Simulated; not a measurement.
## ZnS (F-43m): the host for defect calculations

Before any defect goes in: ZnS (F-43m) at rest, and how it screens a charge.

Method: plane-wave PAW DFT, r2SCAN; relaxation of the host's cell and atoms; PAW set soft_1, in the first sound run; inputs show where later runs differ.

## (1) Set-up

It takes space group F-43m (No. 216, cubic). The conventional cell has a = 5.387 Å, b = 5.387 Å, c = 5.387 Å, α = 90.00°, β = 90.00°, γ = 90.00°. Nearest to Zn lie 4 S at 2.33 Å. Nearest to S lie 4 Zn at 2.33 Å. Farther neighbours and most contacts between anions are not listed.

## (2) Host cell relaxation

Cell and atoms are relaxed together, until forces and stress fall under their thresholds.

Input file cell/input.yaml:

```yaml
crystal:
  lattice:
    - [0.0, 2.6936829, 2.6936829]
    - [2.6936829, 0.0, 2.6936829]
    - [2.6936829, 2.6936829, 0.0]
  atoms:
    - { symbol: Zn, position: [0.0, 0.0, 0.0] }
    - { symbol: S, position: [0.75, 0.75, 0.75] }
basis:
  ecutwfc: 500
  xc_grid: 2
hamiltonian:
  xc: r2scan
  pseudopotentials: { kind: paw, paw: { folder: soft_1 } }
kpoints:
  mp_grid: { grid: [9, 9, 9] }
scf:
  occupations: { method: fixed }
  max_iter: 100
relax:
  f_tol: 0.005
  max_steps: 60
  cell: {}
output:
  forces: true
  stress: true
checkpoint:
  write: "../cell.run"
  compress: false
  write_wavefunctions: false
  write_every: 100000
```

Command:

```console
$ dft run input.yaml --threads 32 --pin off --max-ram 84787MiB --backend cuda --events-out ev --progress --plain --runs-dir out --max-vram 78GiB
```

Numbers of over 12 decimals in the logs are rounded to 6 here.

What it wrote:

```text
[... repeated set-up lines and file paths are left out, and long positions are rounded to six places ...]
Engine: dft, aarch64-unknown-linux-gnu
Pseudopotentials: kind: paw
Pseudopotential: Zn, paw, valence charge 12, recommended cutoff 500 eV (meta_gga), soft_1/Zn.paw
Pseudopotential: S, paw, valence charge 6, recommended cutoff 500 eV (meta_gga), soft_1/S.paw
Functional definition: r2SCAN
  parameter k0 = 0.174
  parameter k1 = 0.065
  parameter a1 = 4.9479
  exchange = r2scan_x(k0 = k0, k1 = k1, a1 = a1)
  correlation = r2scan_c
[...]
Crystal: 2 atoms, lattice volume = 39.090 Å³
Basis set: ecut = 500 eV, 965 PW (Γ), exchange–correlation on 60×60×60 points (8 copies of the dense FFT grid, shifted against one another)
Bands: 13, of which v1, the nominal top of the filled ones, is band 9 counted from 1 (8 counted from 0)
Symmetry: 24 space group operations
Space group: F-43m (ITA 216), of the structure as read, at distance tolerance 3.4e-5 Å
k-points: 35 of 729 (time reversal used)
Non-local potential: Zn, projectors of the file, l = 0: 2, l = 1: 2, l = 2: 3, l = 3: 1
Non-local potential: S, projectors of the file, l = 0: 2, l = 1: 2, l = 2: 1
PAW form: soft (Blöchl's): semilocal exchange-correlation on the pseudo side does not see the compensation charge
PAW frozen core: Zn, regenerated for the run's functional (the file was generated under x = pbe(κ = 0.804, μ = 0.219515), c = pbe(β = 0.066725))
PAW frozen core: S, regenerated for the run's functional (the file was generated under x = pbe(κ = 0.804, μ = 0.219515), c = pbe(β = 0.066725))
PAW one-centre angular grid: Zn, 590 points (default); XC on 160 Gauss nodes
PAW one-centre angular grid: S, 302 points (default); XC on 160 Gauss nodes
Initial density: superposition of atomic densities (chi_scale 0.1, normalization cell, long waves kept (reshape's long-wave potential 0.00 eV rms))
Initial wavefunctions: pseudopotential atomic-orbital guess
[...]
Functional: x = r2scan, c = r2scan; τ floored in thin density (d = 2e-4 eV/Å³)
SCF iter   1: F=—  HF=-4233.503194 eV  |Δ(HF+E_count)|=         —  Δρ=5.35e-2  dr2=5.90e-1  dr2_τ=1.41e-2  Hψ=2714
preconditioner: auto → none  [insulator: Δε(μ)=2.791 eV  Ē_g=13.434 eV  n_scr=14 (ndim 8)  ℏωp=25.2 eV  f_vac=0.000  ε∞_Penn≈4.5]
SCF iter   2: F=—  HF=-4233.459638 eV  |Δ(HF+E_count)|=   4.36e-2  Δρ=1.59e-2  dr2=6.35e-2  dr2_τ=1.45e-3  Hψ=1103
[...]
SCF iter   7: F=-4233.452042 eV  HF=-4233.452042 eV  |Δ(HF+E_count)|=   1.31e-7  Δρ=8.59e-6  dr2=1.42e-8  dr2_τ=6.97e-10  Hψ=1888
SCF 1 converged in 7 iterations: F = -4233.452042 eV  dr2 = 1.42e-8
  greatest PAW one-centre occupation: 0.983 electrons in one spin orbital (limit 2), on the Zn atom at site 0 (counted from 0), in its partial waves of l = 2
relax step   1: F+E_penalty+E_count = -4233.45204195 eV  Δ(F+E_penalty+E_count) = +0.000e0 eV  max|allowed force component| = 1.388e-16 eV/Å  Δτ_max = 0.0000 Å  P = +0.130 GPa  Ω = 39.090 Å³  (7 SCF iters, dr2 threshold 1.00e-7 eV, accepted)
[... the SCF cycles and remarks between the steps are left out from here to the last step ...]
relax step   2: F+E_penalty+E_count = -4233.45205112 eV  Δ(F+E_penalty+E_count) = -9.165e-6 eV  max|allowed force component| = 6.014e-17 eV/Å  Δτ_max = 0.0000 Å  P = +0.053 GPa  Ω = 39.129 Å³  energy of the carried Pulay correction = -1.273e-5 eV  (3 SCF iters, dr2 threshold 4.23e-8 eV, accepted)
relax step   3: F+E_penalty+E_count = -4233.45204682 eV  Δ(F+E_penalty+E_count) = +4.297e-6 eV  max|allowed force component| = 6.303e-17 eV/Å  Δτ_max = 0.0000 Å  P = +0.001 GPa  Ω = 39.155 Å³  energy of the carried Pulay correction = -2.138e-5 eV  (4 SCF iters, dr2 threshold 6.91e-9 eV, accepted)
[...]
iter 1 solved again at ethr=2.76e-7 eV; its pass at ethr=3.10e-3 eV (dr2=4.97e-5 eV) is discarded
SCF iter   1: F=—  HF=-4233.452029 eV  |Δ(HF+E_count)|=         —  Δρ=6.66e-6  dr2=8.84e-9  dr2_τ=6.61e-10  Hψ=4115
eigensolver tolerance schedule: the retry pair's looser diagonalisation over-reported the residual by 5621.27 of it (diagonalisation noise at 1.00 of the residual, at the tolerance the schedule requests for it); [...]
[...]
SCF iter   2: F=—  HF=-4233.452065 eV  |Δ(HF+E_count)|=   3.65e-5  Δρ=1.42e-6  dr2=5.07e-10  dr2_τ=2.32e-10  Hψ=1090
SCF iter   3: F=—  HF=-4233.452065 eV  |Δ(HF+E_count)|=  4.91e-11  Δρ=1.49e-6  dr2=3.52e-10  dr2_τ=1.55e-11  Hψ=768
SCF iter   4: F=—  HF=-4233.452065 eV  |Δ(HF+E_count)|=  6.00e-11  Δρ=5.78e-7  dr2=1.24e-10  dr2_τ=8.77e-12  Hψ=735
SCF iter   5: F=-4233.452065 eV  HF=-4233.452065 eV  |Δ(HF+E_count)|=  5.46e-11  Δρ=1.62e-7  dr2=5.27e-12  dr2_τ=8.46e-13  Hψ=3579
SCF 4 converged in 5 iterations: F = -4233.452065 eV  dr2 = 5.27e-12
relax step   4: F+E_penalty+E_count = -4233.45206508 eV  Δ(F+E_penalty+E_count) = -1.826e-5 eV  max|allowed force component| = 6.939e-17 eV/Å  Δτ_max = 0.0000 Å  P = +0.001 GPa  Ω = 39.155 Å³  stress off target by 1.17e-3 GPa  SCF on the basis re-selected at this cell (its energy is not comparable with the rows above)  (5 SCF iters)
basis re-selected at this cell: Δ(F+E_penalty+E_count) = -1.826e-5 eV, ΔP = +0.001 GPa vs the last step (what re-selecting the basis moved, of the pressure what is left beyond the Pulay correction that the steps carried, after the strain that the cell walked [...]
SCF converged after 5 iterations
Free energy (F): -4233.452065 eV
Harris-Foulkes:  -4233.452065 eV  (|F-HF|=3.64e-12)
Internal energy: -4233.452065 eV  (E = F + TS)
E sigma→0 (E₀):  -4233.452065 eV
Fermi energy:    5.590570 eV
--- Per-component energies (eV) ---
  E_band       = -1.603522
  E_kinetic    = 251.814457
  E_local      = -2269.694405  (includes V_loc(G=0)·N_el)
  E_nonlocal   = 860.787904
  E_hartree    = 867.778651
  E_xc         = -153.912418
  E_vxc        = -140.429735  (∫ρ·V_xc dr)
  E_paw        = -2533.374301  (= ΣΔE_a)
  E_vpaw       = -446.455436  (= ΣTr[D̂ρ^β])
  E_aug_tail   = 0.000068  (compensation charges beyond the density's cutoff)
  E_vtau       = 6.816389  (kinetic-family band-sum trace: ∫τ·v_τ [+ j·A + Jᵃ·Aᵃ] dr)
  E_ewald      = -1256.559637
  E_core_change = -0.292384  (= ΣΔE_core)
  E_smearing   = -0.000000  (= −TS)
  E_closure    = 0.000000  (closes the sum)
  Σ components = -4233.452065   (vs F -4233.452065, Δ=0.00e0)
--- Forces (eV/Å), atoms counted from 1 ---
  atom   1  Zn    -0.00000000     0.00000000     0.00000000
  atom   2  S      0.00000000    -0.00000000    -0.00000000
  max |Σ_I F_I| component: 5.55e-17 eV/Å
--- Stress (GPa, compression-positive) ---
        0.001168      -0.000000      -0.000000
       -0.000000       0.001168      -0.000000
       -0.000000       0.000000       0.001168
  P = ⅓ Tr σ = 0.0012 GPa (0.012 kbar)
--- Band table (eV; the first three rows and the last of 35) ---
  k-point 0: bands = ["-8.1479", "-0.9406", "-0.9406", "-0.9406", [... 5 left out ...] "8.2877", "12.4502", "12.4502", "12.4502"]
  k-point 1: bands = ["-8.0507", "-0.9389", "-0.9227", "-0.9227", [... 5 left out ...] "8.9626", "12.3549", "12.6649", "12.6649"]
  [... further k-points left out ...]
--- Relaxed structure (3 steps of the walk, 3 accepted, 1 SCFs on fresh bases) ---
  F+E_penalty+E_count = -4233.45206508 eV   max|allowed force component| = 6.939e-17 eV/Å   (the final SCF, on the basis selected at the relaxed cell)
  cell:  # Å, volume = 39.1547 Å³
    - [0, 2.695161, 2.695161]
    - [2.695161, 0, 2.695161]
    - [2.695161, 2.695161, 0]
  atoms:
    - { symbol: Zn, position: [0, 0, 0] }
    - { symbol: S, position: [0.75, 0.75, 0.75] }
```

Wall time 2.6 s (1 × NVIDIA GB200 with 32 threads of Arm Neoverse V2, shared host); peak memory 1.1 GiB.

Little changed from the start: no atom moved by 0.005 Å and no cell edge by 0.1 %.

This step gave:

- pressure: 0.001168 GPa

## (3) Dielectric tensors of the host

The response to a uniform electric field gives the electronic dielectric tensor.

This step: plane-wave PAW DFPT, PBEsol; dielectric tensors, Born charges and zone-centre modes of the host; PAW set soft_1.

Input file eps/input.yaml:

```yaml
crystal:
  lattice:
    - [0.0, 2.6951612582, 2.6951612582]
    - [2.6951612582, 0.0, 2.6951612582]
    - [2.6951612582, 2.6951612582, 0.0]
  atoms:
    - { symbol: Zn, position: [0.0, 0.0, 0.0] }
    - { symbol: S, position: [0.75, 0.75, 0.75] }
basis:
  ecutwfc: 420
hamiltonian:
  xc: pbesol
  pseudopotentials: { kind: paw, paw: { folder: soft_1 }, xc_functional: pbe }
kpoints:
  mp_grid: { grid: [8, 8, 8] }
scf:
  occupations: { method: fixed }
  max_iter: 100
phonons:
  method: dfpt
  dielectric: true
  rigid_motions: translations
```

What it wrote:

```text
[...]
device memory: the entry about to start is reckoned to put 1.4 GiB on a device that reports 158.6 GiB free (of which the cap on the GPU budget leaves the run 78.0 GiB)
GPU FFT provider: cuFFT
GPU libraries: cuBLAS 13.8.1, cuFFT 12.4.0, cuSOLVER 12.3.2
GPU matrix products: emulated (plane waves: as basis.precision tells), large ones in fixed point in workspaces of 1.00 GiB
Crystal: 2 atoms, lattice volume = 39.155 Å³
Basis set: ecut = 420 eV, 749 PW (Γ), exchange–correlation on 54×54×54 points (8 copies of the dense FFT grid, shifted against one another)
Bands: 13, of which v1, the nominal top of the filled ones, is band 9 counted from 1 (8 counted from 0)
Symmetry: 24 space group operations
k-points: 95 of 512 (irreducible under 4 space group operations, time reversal used)
[...]
GPU buffer pool allocated for 19683 grid points (all kernels)
GPU transforms: local potential and band sums: pruned to the plane-wave sphere, on 25×25×25
[...]
SCF iter   1: F=—  HF=-4167.522020 eV  |Δ(HF+E_count)|=         —  Δρ=3.86e-2  dr2=3.30e-1  Hψ=7356
[...]
SCF iter   9: F=-4167.437280 eV  HF=-4167.437280 eV  |Δ(HF+E_count)|=  9.73e-11  Δρ=1.69e-7  dr2=7.37e-12  Hψ=9703
SCF 1 converged in 9 iterations: F = -4167.437280 eV  dr2 = 7.37e-12
[...]
the response reads at least the filled bands of the reference SCF and the lowest empty band at each k-point, and that SCF's band table does not vouch for those bands. The notice of the band table in this run's record says why
DFPT response loops at Γ: preconditioner auto → none (the input reference at scf.mixing.eps_inf says where Resta's filter doesn't serve); β = 0.50; Broyden in place of MSR1
── the response to a field inside a basis, on 8×8×8 k-points: an SCF that follows is theirs, and a resumed run solves both again ──
Bands: 10, of which v1, the nominal top of the filled ones, is band 9 counted from 1 (8 counted from 0)
k-points: 60 of 512 (irreducible under 6 space group operations, time reversal used)
[...]
Eigensolver: Dense (60 Hₖ)
SCF iter   1: F=—  HF=-4167.438015 eV  |Δ(HF+E_count)|=         —  Δρ=3.20e-4  dr2=1.37e-5
[...]
SCF iter   4: F=-4167.438011 eV  HF=-4167.438011 eV  |Δ(HF+E_count)|=   1.17e-5  Δρ=1.70e-5  dr2=5.57e-8
SCF 1 converged in 4 iterations: F = -4167.438011 eV  dr2 = 5.57e-8
[...]
WARN: field response: ε∞ stands inside a basis, on 8×8×8 points; [...]
SCF converged after 9 iterations
Free energy (F): -4167.437280 eV
[...]
Internal energy: -4167.437280 eV  (E = F + TS)
E sigma→0 (E₀):  -4167.437280 eV
Fermi energy:    5.769627 eV
[...]
--- Band table (eV; the first three rows and the last of 95) ---
[...]
[... further k-points left out ...]
--- Phonons (Γ-DFPT): 2 representative perturbations + reference, on 95 of 512 k-points (Σ response iterations 11) ---
  k mesh reduced under 4 symmetry operations, with k and −k counted as one. Each operation leaves every solved perturbation unchanged. A smaller set is not considered because the run solves the response to a homogeneous field
  ASR residual: 1.305e-4 → 0.000e0 eV/Å²; symmetrization residual: 7.289e-6 eV/Å²
  ASR residual per site (eV/Å²): 1.31e-4 1.16e-4
  Γ frequencies (cm⁻¹): 0.00 0.00 0.00 269.49 269.49 269.49
  ε∞ (high-frequency dielectric tensor):
        6.093818    -0.000000    -0.000000
       -0.000000     6.093818     0.000000
       -0.000000     0.000000     6.093818
  ε⁰ (static dielectric tensor: ions relaxed, cell fixed):
        9.210369    -0.000000     0.000000
       -0.000000     9.210369     0.000000
        0.000000     0.000000     9.210369
  ε⁰ − ε∞ (ionic part):
        3.116551    -0.000000     0.000000
       -0.000000     3.116551     0.000000
        0.000000     0.000000     3.116551
  softest optical mode at Γ: 269.49 cm⁻¹; the repairs (sum rule, projections) moved no ω² at Γ by more than (1.16 cm⁻¹)²
  Born effective charges Z* (e; rows j = field, columns β = displacement):
    site 0:
         1.96829   -0.00000    0.00000
        -0.00000    1.96829    0.00000
         0.00000    0.00000    1.96829
    site 1:
        -1.96829    0.00000   -0.00000
         0.00000   -1.96829   -0.00000
        -0.00000   -0.00000   -1.96829
  Z* charge neutrality: 3.054e-4 e pre-enforcement
  solved inside a basis spanned on kpoints, on 8×8×8 k-points, its susceptibility summed on 12×12×12: ε∞ is read to err by 1.6e-2, Z* by 1.3e-2 e (field_mesh: kpoints solves on kpoints); Z* is corrected for what the basis lacks
  optical modes at Γ without the LO–TO term, one row a degenerate level:
      ω (cm⁻¹)  modes    IR ((D/Å)²/amu)
        269.49      3            12.4650
  optical modes at Γ + LO–TO along q̂ = [1.0000, 0.0000, 0.0000]:
      ω (cm⁻¹)  modes    IR ((D/Å)²/amu)
        269.49      2             8.3100
        331.31      1             4.1550
  optical modes at Γ + LO–TO along q̂ = [0.0000, 1.0000, 0.0000]:
      ω (cm⁻¹)  modes    IR ((D/Å)²/amu)
        269.49      2             8.3100
        331.31      1             4.1550
  optical modes at Γ + LO–TO along q̂ = [0.0000, 0.0000, 1.0000]:
      ω (cm⁻¹)  modes    IR ((D/Å)²/amu)
        269.49      2             8.3100
        331.31      1             4.1550
```

It took 7.4 s on 1 × NVIDIA GB200 with 32 threads; peak memory 1.4 GiB.

In the SCF lines HF is the Harris–Foulkes energy and dr2 the Hartree energy of the density residual, in eV; the loop may stop once dr2 is under the threshold and the program's other checks hold. Hψ counts applications of the Hamiltonian.

Electronic dielectric tensor:

```
6.09 0.00 0.00
0.00 6.09 0.00
0.00 0.00 6.09
```

Static dielectric tensor:

```
9.21 0.00 0.00
0.00 9.21 0.00
0.00 0.00 9.21
```

The electronic dielectric tensor is isotropic, 6.09. The static dielectric tensor is isotropic, 9.21.

## (4) Host on a dense mesh

This step: plane-wave PAW DFT, r2SCAN; single point of the defect-free host, a test of the k-point sampling; PAW set soft_1.

Input file dense/input.yaml:

```yaml
crystal:
  lattice:
    - [0.0, 2.6951612582, 2.6951612582]
    - [2.6951612582, 0.0, 2.6951612582]
    - [2.6951612582, 2.6951612582, 0.0]
  atoms:
    - { symbol: Zn, position: [0.0, 0.0, 0.0] }
    - { symbol: S, position: [0.75, 0.75, 0.75] }
basis:
  ecutwfc: 500
  xc_grid: 2
hamiltonian:
  xc: r2scan
  pseudopotentials: { kind: paw, paw: { folder: soft_1 } }
kpoints:
  mp_grid: { grid: [9, 9, 9] }
scf:
  occupations: { method: fermi_dirac, width: 0.01 }
  max_iter: 100
  lower_state_search: "off"
checkpoint:
  write: "../dense.run"
  compress: false
  write_wavefunctions: false
  write_every: 100000
```

What it wrote:

```text
[...]
GPU FFT provider: cuFFT
GPU libraries: cuBLAS 13.8.1, cuFFT 12.4.0, cuSOLVER 12.3.2
[...]
Crystal: 2 atoms, lattice volume = 39.155 Å³
Basis set: ecut = 500 eV, 965 PW (Γ), exchange–correlation on 60×60×60 points (8 copies of the dense FFT grid, shifted against one another)
Bands: 13, of which v1, the nominal top of the filled ones, is band 9 counted from 1 (8 counted from 0)
Symmetry: 24 space group operations
[...]
k-points: 35 of 729 (time reversal used)
[...]
GPU buffer pool allocated for 27000 grid points (all kernels)
GPU transforms: local potential: pruned to the plane-wave sphere, on 27×27×27; band sums: pruned to the plane-wave sphere, on 30×30×30
[...]
SCF iter   1: F=-4233.257686 eV  HF=-4233.503363 eV  |Δ(HF+E_count)|=         —  Δρ=5.35e-2  dr2=5.90e-1  dr2_τ=1.40e-2  Hψ=3529
[...]
SCF iter   7: F=-4233.452065 eV  HF=-4233.452065 eV  |Δ(HF+E_count)|=   1.43e-7  Δρ=9.14e-6  dr2=1.76e-8  dr2_τ=6.78e-10  Hψ=1238
SCF 1 converged in 7 iterations: F = -4233.452065 eV  dr2 = 1.76e-8
[...]
SCF converged after 7 iterations
Free energy (F): -4233.452065 eV
[...]
Internal energy: -4233.452065 eV  (E = F + TS)
E sigma→0 (E₀):  -4233.452065 eV
Fermi energy:    6.944665 eV
[...]
```

Wall time 1.1 s (1 × NVIDIA GB200 with 32 threads); peak memory 1.1 GiB.

(Continued in part 2 of 2.)

[Logs are printed without paths, hosts, clocks, repeated set-up lines and the standing remarks that a program may print on its own settings, such as how far it seeks lower states.]

[Hosts, paths, dates, database ids (printed as entryN), source tags and the programs' standing remarks are cut or masked in the printed files.]

[Runs of the host that timed out are not shown.]

[For some hosts the program warned that the k-mesh of the response run may be too coarse for force constants and the static dielectric constant; such warnings are not always shown.]
